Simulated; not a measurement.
An input for the program (LaTaN2O (C2/m)):

```yaml
crystal:
  lattice:
    - [3.983451, -4.035399, 0.0]
    - [3.983451, 4.035399, 0.0]
    - [-3.95767, 0.0, 4.150066]
  atoms:
    - { symbol: La, position: [0.249566, 0.249566, 0.506906] }
    - { symbol: La, position: [0.750434, 0.750434, 0.493094] }
    - { symbol: Ta, position: [0.0, 0.5, 0.0] }
    - { symbol: Ta, position: [0.5, 0.0, 0.0] }
    - { symbol: "N", position: [0.2312, 0.7688, 0.5] }
    - { symbol: "N", position: [0.325549, 0.325549, 0.031479] }
    - { symbol: "N", position: [0.7688, 0.2312, 0.5] }
    - { symbol: "N", position: [0.674451, 0.674451, 0.968521] }
    - { symbol: O, position: [0.810894, 0.189106, 0.0] }
    - { symbol: O, position: [0.189106, 0.810894, 0.0] }
kpoints:
  mp_grid: { grid: [4, 4, 4] }
hamiltonian:
  xc: lda
scf:
  occupations: { method: fixed }
gw:
  n_empty_bands: 340
  ecut_chi: 108
  qp_bands: [v3, c3]
  qp_kpoints: band_edges
  screening: { model: contour_deformation }
```

```sh
dft run input.yaml --threads 3 --pin off --max-ram 92160MiB --backend cuda --events-out ev --progress --plain --runs-dir out --devices 1 --max-vram 13GiB
```

Q: How long will it take on 1 × NVIDIA H100 80GB HBM3 (shared by 6 runs) with 3 threads of AMD EPYC 7R13 (Zen 3), shared host, and how much memory?

It took 63 s; on shared hardware allow 32 s to 2.1 min. Peak host memory was 2.1 GiB. The sizes that set the cost: 2631 plane waves a state, 24 irreducible k points, 380 bands summed, 331 plane waves in the screening and 8 SCF cycles.

The screening grows as filled bands × empty bands × pairs of k points, times the square of the screening basis for the matrix.

[Paths, hosts, dates, memory and timing lines, banners, echoed tables and standing remarks are left out of the program output.]

[Logs are printed without paths, hosts, clocks, repeated set-up lines and the standing remarks that a program may print on its own settings, such as how far it seeks lower states.]

[Runs of the session that timed out or met a known fault of the program may be left out.]

[Cells called generated may have been cut or substituted from an entry of the Crystallography Open Database or the Materials Project.]

[Hosts, paths, dates, database ids (printed as entryN), source tags and the programs' standing remarks are cut or masked in the printed files.]
